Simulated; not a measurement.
# Collinear magnetic orders of MnSb, part 2 of 2

A self-consistent run ends on one state, which hangs on the start. Several orders of MnSb are therefore started and their energies compared.

Plane-wave spin-polarised DFT; first run at PBE; each input names its own settings.

So far, largest site moment (μB): step 2 (run 1 (ferro ++)) 3.43; step 3 (order 2, typed as antiferro +−) 3.36; step 4 (run 3 (antiferro q=(0,1/2,0) +−+−)) 3.24; step 5 (start 4: antiferro q=(0,0,1/2) +−+−) 3.37.

### 6. Start 5: antiferro q=(0,1/2,1/2) +−+−

Level of this step: PBE; plane-wave spin-polarised DFT, collinear, PAW, self-consistent single point; PAW set soft_1.

A self-consistent run from these starting moments shows which magnetic state they lead to.

This order needs a doubled cell of 8 atoms.

This run holds the same structure in another cell (b 4.140 → 8.280 Å, c 11.580 → 7.118 Å, α 90.0 → 54.4°, β 90.0 → 106.9°).

input.yaml

```yaml
crystal:
  lattice:
    - [4.14, 0.0, 0.0]
    - [-4.14, 7.1706903434, 0.0]
    - [-2.07, 3.5853451717, 5.79]
  atoms:
    - { symbol: Mn, position: [0.0, 0.0, 0.0], spin: 3.5 }
    - { symbol: Mn, position: [0.0, 0.5, 0.0], spin: -3.5 }
    - { symbol: Mn, position: [0.0, 0.75, 0.5], spin: 3.5 }
    - { symbol: Mn, position: [0.0, 0.25, 0.5], spin: -3.5 }
    - { symbol: Sb, position: [0.3333333333, 0.2083333333, 0.25] }
    - { symbol: Sb, position: [0.3333333333, 0.7083333333, 0.25] }
    - { symbol: Sb, position: [0.6666666667, 0.7916666666, 0.75] }
    - { symbol: Sb, position: [0.6666666667, 0.2916666666, 0.75] }
magnetization:
  spin_polarized: true
kpoints:
  mp_grid: { grid: [8, 4, 8] }
hamiltonian:
  xc: pbe
  pseudopotentials: { kind: paw, paw: { folder: soft_1 } }
scf:
  occupations: { method: fermi_dirac, width: 0.05 }
  lower_state_search: "off"
checkpoint:
  write: ground.run
  compress: false
  write_wavefunctions: false
  write_every: 100000
```

The run is started by

```
> dft run input.yaml --threads 4 --pin off --max-ram 8192MiB --backend cpu --events-out ev --progress --plain --runs-dir out
```

Numbers of over 12 decimals in the logs are rounded to 6 here.

What it wrote:

```text
[...]
Crystal: 8 atoms, lattice volume = 171.886 Å³
Basis set: ecut = 420 eV, 3347 PW (Γ)
Bands: 81, of which v1, the nominal top of the filled ones, is band 60 counted from 1 (59 counted from 0)
Symmetry: 4 space group operations
[...]
k-points: 55 of 256 (time reversal used)
[...]
Starting moments: Σ|m| = 14 μB on 4 of 8 sites
[...]
Per-site moments (μB) at R_I (Å): [(3.332873, 1.152674), (-3.332873, 1.152674), (3.332873, 1.152674), (-3.332873, 1.152674), (0.037270, 1.152674), (-0.037270, 1.152674), (-3.760375755943106e-16, 1.152674), (7.114740023599474e-16, 1.152674)]
Free energy (F): -41533.193302 eV
[...]
Internal energy: -41533.142804 eV  (E = F + TS)
E sigma→0 (E₀):  -41533.168053 eV
Entropy (-TS):   -0.050498 eV (-6.312 meV/atom)
Fermi energy:    12.153803 eV
[...]
[key lines of the parts left out:]
SCF converged after 11 iterations
Magnetization: 0.0000 μB (60.0000 up, 60.0000 down)
```

It took 4.6 s on 4 threads of AMD EPYC 9R45, shared host; peak memory 1.2 GiB.

The run ends antiferromagnetic, with moments up to 3.33 μB, 55.0 meV an atom above the first run in free energy.

### 7. Start 6: antiferro q=(0,1/2,0) +−−+

This order needs a doubled cell of 8 atoms.

input.yaml, the sections that differ from step 6:

```yaml
crystal:
  lattice:
    - [4.14, 0.0, 0.0]
    - [-4.14, 7.1706903434, 0.0]
    - [0.0, 0.0, 5.79]
  atoms:
    - { symbol: Mn, position: [0.0, 0.0, 0.0], spin: 3.5 }
    - { symbol: Mn, position: [0.0, 0.5, 0.0], spin: -3.5 }
    - { symbol: Mn, position: [0.0, 0.0, 0.5], spin: -3.5 }
    - { symbol: Mn, position: [0.0, 0.5, 0.5], spin: 3.5 }
    - { symbol: Sb, position: [0.3333333333, 0.3333333334, 0.25] }
    - { symbol: Sb, position: [0.3333333333, 0.8333333333, 0.25] }
    - { symbol: Sb, position: [0.6666666667, 0.1666666666, 0.75] }
    - { symbol: Sb, position: [0.6666666667, 0.6666666666, 0.75] }
# magnetization, kpoints, hamiltonian, scf, checkpoint: as in step 6
```

What it wrote:

```text
[...]
Crystal: 8 atoms, lattice volume = 171.886 Å³
Basis set: ecut = 420 eV, 3337 PW (Γ)
Bands: 81, of which v1, the nominal top of the filled ones, is band 60 counted from 1 (59 counted from 0)
Symmetry: 8 space group operations
[...]
k-points: 65 of 256
[...]
Starting moments: Σ|m| = 14 μB on 4 of 8 sites
[...]
Per-site moments (μB) at R_I (Å): [(3.404066, 1.152674), (-3.404066, 1.152674), (-3.404066, 1.152674), (3.404066, 1.152674), (-4.2682835533428316e-17, 1.152674), (2.1205727963897247e-16, 1.152674), (6.901218872064775e-17, 1.152674), (4.23967647935703e-17, 1.152674)]
Free energy (F): -41533.252081 eV
[...]
Internal energy: -41533.207336 eV  (E = F + TS)
E sigma→0 (E₀):  -41533.229708 eV
Entropy (-TS):   -0.044745 eV (-5.593 meV/atom)
Fermi energy:    12.236304 eV
[...]
[key lines of the parts left out:]
SCF converged after 11 iterations
Magnetization: 0.0000 μB (60.0000 up, 60.0000 down)
```

It took 4.6 s on 4 threads; peak memory 1.4 GiB.

The run ends antiferromagnetic, with moments up to 3.40 μB, 47.6 meV an atom above the first run in free energy.

### 8. Ranking

Lowest of the starts tried; no proof of the ground state. Ranking, by row:

```
                 typed order        final state  order kept  energy over the lowest (meV an atom)  energy (meV a magnetic atom)  largest moment (μB)  net moment (μB a cell)  atoms
                    ferro ++      ferromagnetic         yes                                     0                             0                3.428                   6.694      4
  antiferro q=(0,0,1/2) +-+-  antiferromagnetic         yes                                 23.49                         46.98                 3.37                       0      8
  antiferro q=(0,1/2,0) +-+-  antiferromagnetic         yes                                 43.86                         87.72                3.243                       0      8
  antiferro q=(0,1/2,0) +--+  antiferromagnetic         yes                                 47.63                         95.27                3.404                       0      8
                antiferro +-  antiferromagnetic         yes                                 54.87                         109.7                3.362                       0      4
antiferro q=(0,1/2,1/2) +-+-  antiferromagnetic         yes                                 54.98                           110                3.333                       0      8
```

### 9. Do the couplings give these energies?

Couplings from a run on the lowest state (constrained moments), the nearest shells, then any above a tenth of the largest J:

```
 pair  distance (Å)  mean J (meV)  range within the shell (meV)
Mn–Mn          2.90          19.8                             0
Mn–Mn          4.14          6.23                             0
Mn–Mn          5.05       0.00416                             0
Mn–Mn          5.79         -5.78                             0
Mn–Mn          7.12         0.308                             0
Mn–Mn          7.17        -0.893                             0
Mn–Mn          7.73          1.68                             0
Mn–Mn          8.28         0.346                             0
```

With E = −Σ J e·e over ordered pairs, summed pair by pair out to 11.58 Å, the orders cost (meV a magnetic atom):

```
                 typed order  self-consistent  from the couplings
                    ferro ++              0.0                 0.0
  antiferro q=(0,0,1/2) +-+-             47.0                72.5
  antiferro q=(0,1/2,0) +-+-             87.7                98.3
  antiferro q=(0,1/2,0) +--+             95.3               147.9
                antiferro +-            109.7               108.6
antiferro q=(0,1/2,1/2) +-+-            110.0                91.1
```

### 10. What came out

```yaml
lowest_state_found: ferromagnetic (typed ferro ++)
largest_site_moment_in_that_state: 3.43 μB
net_moment_a_cell_in_that_state: 6.69 μB
next_state: antiferromagnetic, 47.0 meV a magnetic atom higher
```

Of the runs that finished, the ferromagnetic state from the start «ferro ++» lies lowest, with moments up to 3.43 μB, 47 meV a magnetic atom below the next, an antiferromagnetic state. The moments on Mn change by no more than 6 % between the orders, so they keep their size. The couplings rank the orders otherwise than the self-consistent runs; why was not tested.

Caveats: Only free energies at a smearing of 0.05 eV are compared; with states at the Fermi level the differences shift at zero width. Only 6 distinct collinear end states were compared; further patterns, canted and longer-period orders are not in the ranking. The cell is a database entry; whether it is the phase that this substance takes at low temperature was not checked, so the results belong to this structure alone. The program's own search for lower states was off in the run that this rests on.

[Logs and program files are shortened in this print: banners, set-up blocks, solver, clock and traceback lines can be left out without a mark of their own.]

[Logs are printed without paths, hosts, clocks, repeated set-up lines and the standing remarks that a program may print on its own settings, such as how far it seeks lower states.]

[Hosts, paths, dates, database ids (printed as entryN), source tags and the programs' standing remarks are cut or masked in the printed files.]

[Where a cell is said to come from a database of computed structures, the database is the Materials Project.]
